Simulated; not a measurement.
**The substitutional impurity Ta_Mg in MgF2 (P4_2/mnm) at charge +1**

Wanted: the geometry of Ta_Mg at charge +1 in MgF2 (P4_2/mnm), and the states that it brings. We take a cell of 72 host atoms with 1 Mg taken out and 1 Ta put in.

Calculated with an electronic-structure code; plane-wave PAW DFT, PBEsol; relaxation and single points of a defect supercell at fixed charge in a uniform background.

## 1. The starting structure

The cell holds 72 atoms: 23 Mg, 48 F and 1 Ta. Its edges and angles: a = 9.279 Å, b = 9.279 Å, c = 9.191 Å, α = 90.0°, β = 90.0°, γ = 90.0°. It derives from MgF2 (space group P4_2/mnm). Nearest the centre at fractional (0.500, 0.500, 0.667): Ta68 at 0.00 Å, F15 at 1.99 Å, F71 at 1.99 Å, F28 at 2.00 Å, F54 at 2.00 Å, F34 at 2.00 Å, F48 at 2.00 Å, Mg62 at 3.06 Å. The cell carries charge +1.

The host's dielectric constants go in as inputs: (2.03, 2.03, 2.06) for the electrons alone, (5.73, 5.73, 4.84) with the ions, from a response run on this crystal (DFPT, PBEsol) at that run's own cell.

The cell's shortest repeat is 9.2 Å.

The total moment is held at 2 μB.

## 2. Relaxation, PBEsol

Each atom starts 0.05 Å or so off its site in a random direction: a symmetric start keeps its symmetry, and would miss off-centre moves and Jahn–Teller distortions. Forces are taken at one point at (¼, ¼, ¼). The cell holds 1 electron fewer than the neutral one, with a uniform background that keeps it neutral on the whole. The moment is locked at 2 μB to get this spin state; other moments, where tried, are runs of their own.

The input, qp1_M2.relax/input.yaml:

```yaml
crystal:
  lattice:
    - [9.27873723, 0.0, 0.0]
    - [0.0, 9.27873723, 0.0]
    - [0.0, 0.0, 9.19092355]
  atoms:
    - { symbol: Mg, position: [0.25, 0.25, 0.16666667] }
    - { symbol: Mg, position: [0.0, 0.0, 0.0] }
    - { symbol: F, position: [0.34826869, 0.34826869, 0.0] }
    - { symbol: F, position: [0.40173131, 0.09826869, 0.16666667] }
    - { symbol: F, position: [0.15173131, 0.15173131, 0.0] }
    - { symbol: F, position: [0.09826869, 0.40173131, 0.16666667] }
    - { symbol: Mg, position: [0.25, 0.25, 0.5] }
    - { symbol: Mg, position: [0.0, 0.0, 0.33333333] }
    - { symbol: F, position: [0.34826869, 0.34826869, 0.33333333] }
    - { symbol: F, position: [0.40173131, 0.09826869, 0.5] }
    - { symbol: F, position: [0.15173131, 0.15173131, 0.33333333] }
    - { symbol: F, position: [0.09826869, 0.40173131, 0.5] }
    - { symbol: Mg, position: [0.25, 0.25, 0.83333333] }
    - { symbol: Mg, position: [0.0, 0.0, 0.66666667] }
    - { symbol: F, position: [0.34826869, 0.34826869, 0.66666667] }
    - { symbol: F, position: [0.40173131, 0.09826869, 0.83333333] }
    - { symbol: F, position: [0.15173131, 0.15173131, 0.66666667] }
    - { symbol: F, position: [0.09826869, 0.40173131, 0.83333333] }
    - { symbol: Mg, position: [0.25, 0.75, 0.16666667] }
    - { symbol: Mg, position: [0.0, 0.5, 0.0] }
    - { symbol: F, position: [0.34826869, 0.84826869, 0.0] }
    - { symbol: F, position: [0.40173131, 0.59826869, 0.16666667] }
    - { symbol: F, position: [0.15173131, 0.65173131, 0.0] }
    - { symbol: F, position: [0.09826869, 0.90173131, 0.16666667] }
    - { symbol: Mg, position: [0.25, 0.75, 0.5] }
    - { symbol: Mg, position: [0.0, 0.5, 0.33333333] }
    - { symbol: F, position: [0.34826869, 0.84826869, 0.33333333] }
    - { symbol: F, position: [0.40173131, 0.59826869, 0.5] }
    - { symbol: F, position: [0.15173131, 0.65173131, 0.33333333] }
    - { symbol: F, position: [0.09826869, 0.90173131, 0.5] }
    - { symbol: Mg, position: [0.25, 0.75, 0.83333333] }
    - { symbol: Mg, position: [0.0, 0.5, 0.66666667] }
    - { symbol: F, position: [0.34826869, 0.84826869, 0.66666667] }
    - { symbol: F, position: [0.40173131, 0.59826869, 0.83333333] }
    - { symbol: F, position: [0.15173131, 0.65173131, 0.66666667] }
    - { symbol: F, position: [0.09826869, 0.90173131, 0.83333333] }
    - { symbol: Mg, position: [0.75, 0.25, 0.16666667] }
    - { symbol: Mg, position: [0.5, 0.0, 0.0] }
    - { symbol: F, position: [0.84826869, 0.34826869, 0.0] }
    - { symbol: F, position: [0.90173131, 0.09826869, 0.16666667] }
    - { symbol: F, position: [0.65173131, 0.15173131, 0.0] }
    - { symbol: F, position: [0.59826869, 0.40173131, 0.16666667] }
    - { symbol: Mg, position: [0.75, 0.25, 0.5] }
    - { symbol: Mg, position: [0.5, 0.0, 0.33333333] }
    - { symbol: F, position: [0.84826869, 0.34826869, 0.33333333] }
    - { symbol: F, position: [0.90173131, 0.09826869, 0.5] }
    - { symbol: F, position: [0.65173131, 0.15173131, 0.33333333] }
    - { symbol: F, position: [0.59826869, 0.40173131, 0.5] }
    - { symbol: Mg, position: [0.75, 0.25, 0.83333333] }
    - { symbol: Mg, position: [0.5, 0.0, 0.66666667] }
    - { symbol: F, position: [0.84826869, 0.34826869, 0.66666667] }
    - { symbol: F, position: [0.90173131, 0.09826869, 0.83333333] }
    - { symbol: F, position: [0.65173131, 0.15173131, 0.66666667] }
    - { symbol: F, position: [0.59826869, 0.40173131, 0.83333333] }
    - { symbol: Mg, position: [0.75, 0.75, 0.16666667] }
    - { symbol: Mg, position: [0.5, 0.5, 0.0] }
    - { symbol: F, position: [0.84826869, 0.84826869, 0.0] }
    - { symbol: F, position: [0.90173131, 0.59826869, 0.16666667] }
    - { symbol: F, position: [0.65173131, 0.65173131, 0.0] }
    - { symbol: F, position: [0.59826869, 0.90173131, 0.16666667] }
    - { symbol: Mg, position: [0.75, 0.75, 0.5] }
    - { symbol: Mg, position: [0.5, 0.5, 0.33333333] }
    - { symbol: F, position: [0.84826869, 0.84826869, 0.33333333] }
    - { symbol: F, position: [0.90173131, 0.59826869, 0.5] }
    - { symbol: F, position: [0.65173131, 0.65173131, 0.33333333] }
    - { symbol: F, position: [0.59826869, 0.90173131, 0.5] }
    - { symbol: Mg, position: [0.75, 0.75, 0.83333333] }
    - { symbol: Ta, position: [0.5, 0.5, 0.66666667] }
    - { symbol: F, position: [0.84826869, 0.84826869, 0.66666667] }
    - { symbol: F, position: [0.90173131, 0.59826869, 0.83333333] }
    - { symbol: F, position: [0.65173131, 0.65173131, 0.66666667] }
    - { symbol: F, position: [0.59826869, 0.90173131, 0.83333333] }
  host:
    repeats: [2, 2, 3]
    atoms:
      - { symbol: Mg, position: [0.5, 0.5, 0.5] }
      - { symbol: Mg, position: [0.0, 0.0, 0.0] }
      - { symbol: F, position: [0.69653738, 0.69653738, 0.0] }
      - { symbol: F, position: [0.80346262, 0.19653738, 0.5] }
      - { symbol: F, position: [0.30346262, 0.30346262, 0.0] }
      - { symbol: F, position: [0.19653738, 0.80346262, 0.5] }
total_charge: 1
basis:
  ecutwfc: 420
  xc_grid: 2
hamiltonian:
  xc: pbesol
  pseudopotentials: { kind: paw, paw: { folder: soft_1 }, xc_functional: pbe }
kpoints:
  mp_grid: { grid: [1, 1, 1], shift: [0.25, 0.25, 0.25] }
magnetization:
  spin_polarized: true
  initial_magnetization: 2
  spin_locking: { lock_magnetization: hard }
scf:
  occupations: { method: fixed }
  max_iter: 60
output:
  forces: true
  charged_corrections:
    epsilon: [2.03, 2.03, 2.06]
    static_epsilon: [5.73, 5.73, 4.84]
    defect_position: [0.5, 0.5, 0.666667]
relax:
  f_tol: 0.02
  max_steps: 80
  random_displacement: { amplitude: 0.05, seed: 7571 }
checkpoint:
  write: "../qp1_M2.relax.run"
  compress: false
  write_wavefunctions: true
  write_every: 100000
```

On the command line:

```console
$ dft run input.yaml --threads 4 --pin off --max-ram 15073MiB --backend cpu --events-out ev --progress --plain --runs-dir out
```

Numbers of over 12 decimals in the logs are rounded to 6 here.

Log:

```text
[... repeated set-up lines and file paths are left out, and long positions are rounded to six places ...]
Engine: dft, x86_64-unknown-linux-gnu
Pseudopotentials: kind: paw
Pseudopotential: Mg, paw, valence charge 10, recommended cutoff 420 eV (normal), soft_1/Mg.paw
Pseudopotential: F, paw, valence charge 7, recommended cutoff 420 eV (normal), soft_1/F.paw
Pseudopotential: Ta, paw, valence charge 13, recommended cutoff 420 eV (normal), soft_1/Ta.paw
Functional definition: PBEsol
  exchange = pbesol_x
  correlation = pbesol_c
Crystal: 72 atoms, lattice volume = 791.292 Å³
Basis set: ecut = 420 eV, 15483 PW (Γ), exchange–correlation on 128×128×128 points (8 copies of the dense FFT grid, shifted against one another)
Bands: 362, of which v1, the nominal top of the filled ones, is band 289 counted from 1 (288 counted from 0)
Symmetry: 1 space group operations
k-points: 1
Non-local potential: Mg, projectors of the file, l = 0: 3, l = 1: 2, l = 2: 1
Non-local potential: F, projectors of the file, l = 0: 2, l = 1: 2, l = 2: 1
Non-local potential: Ta, projectors of the file, l = 0: 3, l = 1: 2, l = 2: 2, l = 3: 1
PAW form: soft (Blöchl's): semilocal exchange-correlation on the pseudo side does not see the compensation charge
PAW frozen core: Mg, regenerated for the run's functional, and the local potential with it (the file was generated under x = pbe(κ = 0.804, μ = 0.219515), c = pbe(β = 0.066725))
PAW frozen core: F, regenerated for the run's functional, and the local potential with it (the file was generated under x = pbe(κ = 0.804, μ = 0.219515), c = pbe(β = 0.066725))
PAW frozen core: Ta, regenerated for the run's functional, and the local potential with it (the file was generated under x = pbe(κ = 0.804, μ = 0.219515), c = pbe(β = 0.066725))
PAW one-centre angular grid: Mg, 110 points (default); XC on 64 Gauss nodes
PAW one-centre angular grid: F, 110 points (default); XC on 64 Gauss nodes
PAW one-centre angular grid: Ta, 590 points (default); XC on 64 Gauss nodes
Initial density: superposition of atomic densities (chi_scale 0.1, normalization cell, long waves kept (reshape's long-wave potential 0.23 eV rms))
Starting moments: Σ|m| = 2 μB on 72 of 72 sites
Initial wavefunctions: pseudopotential atomic-orbital guess
Functional: x = pbesol(κ = 0.804, μ = 0.123457), c = pbesol(β = 0.046)
SCF iter   1: F=—  HF=-92353.764608 eV  |F-HF|=—  |Δ(HF+E_count)|=         —  Δρ=6.22e-2 (↑6.22e-2 ↓6.01e-2)  dr2=8.35e1  dr2_m=9.78e-1  M=2.000 μB ∫|m|=2.155 μB  β_m=0.30  ethr=3.10e-3  ⟨swp⟩=5.0  Hψ=2156  notcnv=0  defer=138
preconditioner: auto → Resta (q_TF=auto, 2.589 Å⁻¹)  ε∞=3.1  [insulator: Δε(μ)=0.040 eV  Ē_g=18.073 eV  n_scr=250 (ndim 8)  ℏωp=25.9 eV  f_vac=0.003  ε∞_Penn≈3.1]
spin=Collinear: Resta preconditioning applied to the charge; magnetization (m = ρ↑ − ρ↓) channel mixes plain (no charge-response kernel on spin).
SCF iter   2: F=—  HF=-92335.064388 eV  |F-HF|=—  |Δ(HF+E_count)|=    1.87e1  Δρ=3.59e-2 (↑3.59e-2 ↓3.55e-2)  dr2=3.06e1  dr2_m=5.01e-1  M=2.000 μB ∫|m|=2.150 μB  β_m=0.48  ethr=3.10e-3  ⟨swp⟩=3.0  Hψ=1319  notcnv=0  defer=138
SCF iter   3: F=—  HF=-92327.043109 eV  |F-HF|=—  |Δ(HF+E_count)|=    8.02e0  Δρ=1.15e-2 (↑1.15e-2 ↓1.15e-2)  dr2=4.56e0  dr2_m=4.29e-2  M=2.000 μB ∫|m|=2.113 μB  β_m=0.60  ethr=3.10e-3  ⟨swp⟩=2.5  Hψ=1246  notcnv=0  defer=142
SCF iter   4: F=—  HF=-92326.052529 eV  |F-HF|=—  |Δ(HF+E_count)|=   9.91e-1  Δρ=3.49e-3 (↑3.48e-3 ↓3.49e-3)  dr2=3.56e-1  dr2_m=2.70e-3  M=2.000 μB ∫|m|=2.067 μB  β_m=0.64  ethr=7.88e-4  ⟨swp⟩=2.5  Hψ=1173  notcnv=0  defer=141
SCF iter   5: F=—  HF=-92326.025258 eV  |F-HF|=—  |Δ(HF+E_count)|=   2.73e-2  Δρ=1.56e-3 (↑1.56e-3 ↓1.44e-3)  dr2=5.31e-2  dr2_m=7.26e-4  M=2.000 μB ∫|m|=2.061 μB  β_m=0.66  ethr=6.16e-5  ⟨swp⟩=3.0  Hψ=1415  notcnv=0  defer=142
SCF iter   6: F=—  HF=-92326.034547 eV  |F-HF|=—  |Δ(HF+E_count)|=   9.29e-3  Δρ=5.82e-4 (↑5.82e-4 ↓4.76e-4)  dr2=5.74e-3  dr2_m=2.37e-4  M=2.000 μB ∫|m|=2.058 μB  β_m=0.80  ethr=9.19e-6  ⟨swp⟩=2.5  Hψ=1071  notcnv=0  defer=142
SCF iter   7: F=—  HF=-92326.042210 eV  |F-HF|=—  |Δ(HF+E_count)|=   7.66e-3  Δρ=3.50e-4 (↑3.50e-4 ↓1.89e-4)  dr2=1.09e-3  dr2_m=1.41e-4  M=2.000 μB ∫|m|=2.058 μB  β_m=0.70  ethr=9.93e-7  ⟨swp⟩=2.0  Hψ=1190  notcnv=0  defer=142
SCF iter   8: F=—  HF=-92326.042303 eV  |F-HF|=—  |Δ(HF+E_count)|=   9.31e-5  Δρ=1.23e-4 (↑1.23e-4 ↓6.36e-5)  dr2=1.52e-4  dr2_m=1.95e-5  M=2.000 μB ∫|m|=2.058 μB  β_m=0.76  ethr=1.88e-7  ⟨swp⟩=2.0  Hψ=1122  notcnv=0  defer=142
SCF iter   9: F=—  HF=-92326.042399 eV  |F-HF|=—  |Δ(HF+E_count)|=   9.59e-5  Δρ=2.01e-5 (↑2.01e-5 ↓1.75e-5)  dr2=7.50e-6  dr2_m=2.44e-7  M=2.000 μB ∫|m|=2.058 μB  β_m=0.81  ethr=1.73e-9  ⟨swp⟩=3.0  Hψ=2413  notcnv=0
SCF iter  10: F=—  HF=-92326.042408 eV  |F-HF|=—  |Δ(HF+E_count)|=   9.11e-6  Δρ=2.79e-5 (↑2.79e-5 ↓1.19e-5)  dr2=5.30e-6  dr2_m=1.14e-6  M=2.000 μB ∫|m|=2.058 μB  β_m=0.79  ethr=1.30e-9  ⟨swp⟩=3.0  Hψ=1773  notcnv=0
SCF iter  11: F=—  HF=-92326.042409 eV  |F-HF|=—  |Δ(HF+E_count)|=   7.65e-7  Δρ=2.57e-5 (↑2.57e-5 ↓5.84e-6)  dr2=3.61e-6  dr2_m=1.07e-6  M=2.000 μB ∫|m|=2.058 μB  β_m=0.90  ethr=9.17e-10  ⟨swp⟩=3.0  Hψ=1758  notcnv=0
SCF iter  12: F=-92326.042408 eV  HF=-92326.042409 eV  |F-HF|=2.50e-7  |Δ(HF+E_count)|=   7.28e-8  Δρ=6.51e-6 (↑6.51e-6 ↓2.84e-6)  dr2=3.85e-7  dr2_m=5.23e-8  M=2.000 μB ∫|m|=2.058 μB  ethr=6.25e-10  ⟨swp⟩=3.5  Hψ=1717  notcnv=0
SCF 1 converged in 12 iterations: F = -92326.042408 eV  dr2 = 3.85e-7
  greatest PAW one-centre occupation: 1.000 electrons in one spin orbital (limit 2), on the Mg atom at site 60 (counted from 0), in its partial waves of l = 0
relax step   1: F+E_penalty+E_count = -92326.04240828 eV  Δ(F+E_penalty+E_count) = +0.000e0 eV  max|allowed force component| = 1.718e0 eV/Å  Δτ_max = 0.0000 Å  (12 SCF iters, dr2 threshold 1.00e-5 eV, accepted)
[... the SCF cycles and remarks between the steps are left out from here to the last step ...]
relax step   2: F+E_penalty+E_count = -92326.91127829 eV  Δ(F+E_penalty+E_count) = -8.689e-1 eV  max|allowed force component| = 8.581e-1 eV/Å  Δτ_max = 0.0780 Å  (5 SCF iters, dr2 threshold 1.00e-4 eV, accepted)
relax step   3: F+E_penalty+E_count = -92327.40983630 eV  Δ(F+E_penalty+E_count) = -4.986e-1 eV  max|allowed force component| = 2.422e-1 eV/Å  Δτ_max = 0.0852 Å  (9 SCF iters, dr2 threshold 4.60e-5 eV, accepted)
relax step   4: F+E_penalty+E_count = -92327.04345154 eV  Δ(F+E_penalty+E_count) = +3.664e-1 eV  max|allowed force component| = 1.423e0 eV/Å  Δτ_max = 0.1815 Å  (7 SCF iters, dr2 threshold 4.67e-6 eV, rejected (line search))
relax step   5: F+E_penalty+E_count = -92327.45689428 eV  Δ(F+E_penalty+E_count) = -4.706e-2 eV  max|allowed force component| = 1.123e-1 eV/Å  Δτ_max = 0.0307 Å  (8 SCF iters, accepted)
relax step   6: F+E_penalty+E_count = -92327.38103401 eV  Δ(F+E_penalty+E_count) = +7.586e-2 eV  max|allowed force component| = 6.240e-1 eV/Å  Δτ_max = 0.0624 Å  (7 SCF iters, dr2 threshold 1.00e-6 eV, rejected (line search))
relax step   7: F+E_penalty+E_count = -92327.46221692 eV  Δ(F+E_penalty+E_count) = -5.323e-3 eV  max|allowed force component| = 2.817e-2 eV/Å  Δτ_max = 0.0147 Å  (9 SCF iters, accepted)
SCF iter   1: F=—  HF=-92327.460837 eV  |F-HF|=—  |Δ(HF+E_count)|=         —  Δρ=3.10e-4 (↑3.10e-4 ↓1.70e-4)  dr2=7.08e-4  dr2_m=1.30e-4  M=2.000 μB ∫|m|=2.074 μB  β_m=0.30  ethr=5.00e-7  ⟨swp⟩=4.0  Hψ=1526  notcnv=0  defer=142
SCF iter   2: F=—  HF=-92327.460805 eV  |F-HF|=—  |Δ(HF+E_count)|=   3.21e-5  Δρ=2.13e-4 (↑2.13e-4 ↓1.20e-4)  dr2=3.46e-4  dr2_m=5.92e-5  M=2.000 μB ∫|m|=2.074 μB  β_m=0.63  ethr=1.23e-7  ⟨swp⟩=1.5  Hψ=777  notcnv=0  defer=135
SCF iter   3: F=—  HF=-92327.460779 eV  |F-HF|=—  |Δ(HF+E_count)|=   2.63e-5  Δρ=2.55e-5 (↑2.55e-5 ↓1.24e-5)  dr2=5.38e-6  dr2_m=7.79e-7  M=2.000 μB ∫|m|=2.074 μB  β_m=0.68  ethr=5.99e-8  ⟨swp⟩=2.0  Hψ=1123  notcnv=0  defer=136
SCF iter   4: F=—  HF=-92327.462656 eV  |F-HF|=—  |Δ(HF+E_count)|=   1.88e-3  Δρ=1.37e-5 (↑1.37e-5 ↓6.33e-6)  dr2=1.40e-6  dr2_m=2.39e-7  M=2.000 μB ∫|m|=2.074 μB  β_m=0.82  ethr=9.31e-10  ⟨swp⟩=2.5  Hψ=1096  notcnv=0  defer=135
SCF iter   5: F=—  HF=-92327.462656 eV  |F-HF|=—  |Δ(HF+E_count)|=   2.72e-7  Δρ=5.30e-6 (↑5.30e-6 ↓3.85e-6)  dr2=3.29e-7  dr2_m=2.07e-8  M=2.000 μB ∫|m|=2.074 μB  β_m=0.87  ethr=2.43e-10  ⟨swp⟩=2.0  Hψ=1121  notcnv=0  defer=135
SCF iter   6: F=-92327.462656 eV  HF=-92327.462656 eV  |F-HF|=1.19e-9  |Δ(HF+E_count)|=   2.71e-8  Δρ=9.52e-7 (↑9.52e-7 ↓6.30e-7)  dr2=8.46e-9  dr2_m=1.20e-9  M=2.000 μB ∫|m|=2.074 μB  ethr=1.73e-11  ⟨swp⟩=4.0  Hψ=2133  notcnv=0
SCF 8 converged in 6 iterations: F = -92327.462656 eV  dr2 = 8.46e-9
relax step   8: F+E_penalty+E_count = -92327.46265591 eV  Δ(F+E_penalty+E_count) = -4.390e-4 eV  max|allowed force component| = 1.425e-2 eV/Å  Δτ_max = 0.0044 Å  (6 SCF iters, accepted)
NSCF: frozen V_eff on 1 k-points
the band table was solved once a step of the walk had ended and its energy, with any forces and stress, was formed, with the checks that follow a solve (2979 applications of the Hamiltonian). They found nothing against the state; [...]
SCF converged after 6 iterations
Stability checked in part: among states of this total moment the steps that led to this state did not find it unstable. No probe was made; neither looks for a lower state of another moment (fixed_total_moment; see scf.lower_state_search)
Magnetization: 2.0000 μB (290.0000 up, 288.0000 down)
Absolute magnetization: 2.0819 μB (∫|ρ↑−ρ↓|, with the PAW one-centre terms)
Spin contamination: 0.0036 ħ² per cell (⟨S²⟩ above its minimum at these occupations)
Per-site moments (μB) at R_I (Å): [(5.501445283753344e-6, 0.819805), (2.813455850708627e-6, 0.814629), (6.042573845459624e-5, 0.822342), [... 69 left out ...]
Free energy (F): -92327.462656 eV
Harris-Foulkes:  -92327.462656 eV  (|F-HF|=1.19e-9)
Internal energy: -92327.462656 eV  (E = F + TS)
E sigma→0 (E₀):  -92327.462656 eV
Fermi energy:    8.022941 (↑ 8.022941, ↓ 2.443496) eV
--- Per-component energies (eV) ---
  E_band       = -9674.711308
  E_kinetic    = 11563.685763
  E_local      = -65331.679204  (includes V_loc(G=0)·N_el)
  E_nonlocal   = 8683.309400
  E_hartree    = 22867.147470
  E_xc         = -4590.836517
  E_vxc        = -5751.246363  (∫ρ·V_xc dr)
  E_paw        = -24365.355484  (= ΣΔE_a)
  E_vpaw       = -4573.106434  (= ΣTr[D̂ρ^β])
  E_aug_tail   = 0.030340  (compensation charges beyond the density's cutoff)
  E_ewald      = -41157.369218
  E_core_change = 3.604794  (= ΣΔE_core)
  E_smearing   = -0.000000  (= −TS)
  E_closure    = 0.000000  (closes the sum)
  E_deformation_potential = 13.144158  (in the stress; not in F)
  Σ components = -92327.462656   (vs F -92327.462656, Δ=0.00e0)
--- Forces (eV/Å), atoms counted from 1 ---
  atom   1  Mg    -0.00034907    -0.00203728     0.00303310
  atom   2  Mg    -0.00283886    -0.00087495    -0.00477580
  [... 12 atoms left out ...]
  atom  15  F     -0.00361262    -0.00289015    -0.00061412
  [... 12 atoms left out ...]
  atom  28  F      0.00251672    -0.00503588     0.00449263
  [... 5 atoms left out ...]
  atom  34  F     -0.00328566     0.00340550     0.01424789
  atom  35  F      0.00094719    -0.00083754     0.00014912
  [... 12 atoms left out ...]
  atom  48  F      0.00304316    -0.00322522    -0.01211027
  [... 5 atoms left out ...]
  atom  54  F     -0.00197441     0.00539993    -0.00415518
  [... 1 atom left out ...]
  atom  56  Mg    -0.00065816    -0.00562286     0.00778385
  [... 5 atoms left out ...]
  atom  62  Mg     0.00057940    -0.00139515    -0.00390739
  [... 5 atoms left out ...]
  atom  68  Ta    -0.00074136     0.00217358    -0.00325051
  [... 2 atoms left out ...]
  atom  71  F      0.00271728     0.00127913     0.00003086
  [... 1 atom left out ...]
  max |Σ_I F_I| component: 6.65e-6 eV/Å
--- Charged-cell corrections in eV (Makov–Payne, q = +1.000 e, ε = [5.730, 5.730, 4.840]) ---
  F (periodic)     = -92327.462656  (uncorrected; the corrections below are reported, never added to it)
  E_corr1          = +0.406973  (monopole, q²α_M/2ε̄L, of the cell on which ε is isotropic)
  F Makov-Payne    = -92327.055683  (F + E_corr1; no measured alignment; for a localised charge, not one spread in a band: unchecked)
  no potential alignment in this run, which stands beside a crystal: run the host's input off dft write-host-input, and read the two finished runs by dft place-levels (neither reads a slab, a wire or a sheet, whose cell leaves a vacuum)
--- Band table (eV) ---
  k-point 0 ↑: bands = ["-68.0454", "-68.0429", "-67.9795", "-67.9792", [... 354 left out ...] "18.0133", "18.0370", "18.0775", "18.1205"]
  k-point 0 ↓: bands = ["-68.0445", "-68.0420", "-67.9793", "-67.9790", [... 354 left out ...] "18.0365", "18.0667", "18.0912", "18.1322"]
--- Relaxed structure (8 steps of the walk, 6 accepted, 0 SCFs on fresh bases) ---
  F+E_penalty+E_count = -92327.46265591 eV   max|allowed force component| = 1.425e-2 eV/Å
  atoms:
    - { symbol: Mg, position: [0.250379, 0.250198, 0.166418] }
    - { symbol: Mg, position: [-0.000871, 0.000365, 0.001511] }
    [... 12 atoms left out ...]
    - { symbol: F, position: [0.344866, 0.344205, 0.666579] }
    [... 12 atoms left out ...]
    - { symbol: F, position: [0.400470, 0.600045, 0.485623] }
    [... 5 atoms left out ...]
    - { symbol: F, position: [0.403020, 0.596436, 0.840124] }
    - { symbol: F, position: [0.155537, 0.649121, 0.666316] }
    [... 12 atoms left out ...]
    - { symbol: F, position: [0.596751, 0.402811, 0.492519] }
    [... 5 atoms left out ...]
    - { symbol: F, position: [0.599257, 0.399173, 0.847160] }
    [... 1 atom left out ...]
    - { symbol: Mg, position: [0.501367, 0.498133, 0.008933] }
    [... 5 atoms left out ...]
    - { symbol: Mg, position: [0.498341, 0.501227, 0.323757] }
    [... 5 atoms left out ...]
    - { symbol: Ta, position: [0.499885, 0.499555, 0.666357] }
    [... 2 atoms left out ...]
    - { symbol: F, position: [0.654828, 0.655009, 0.666178] }
    [... 1 atom left out ...]
```

It took 5.3 min on 4 threads of Intel Xeon Platinum 8259CL at 2.50GHz (Skylake/Cascade Lake), shared host; peak memory 3.3 GiB; 17 min of CPU time.

(Part 1 of 2 ends here.)

[Logs are printed without paths, hosts, clocks, repeated set-up lines and the standing remarks that a program may print on its own settings, such as how far it seeks lower states.]

[Hosts, paths, dates, database ids (printed as entryN), source tags and the programs' standing remarks are cut or masked in the printed files.]

[A defect's name tells the site on which it was built; relaxed atoms can leave that site.]

[For some hosts the program warned that the k-mesh of the response run may be too coarse for force constants and the static dielectric constant; such warnings are not shown here.]
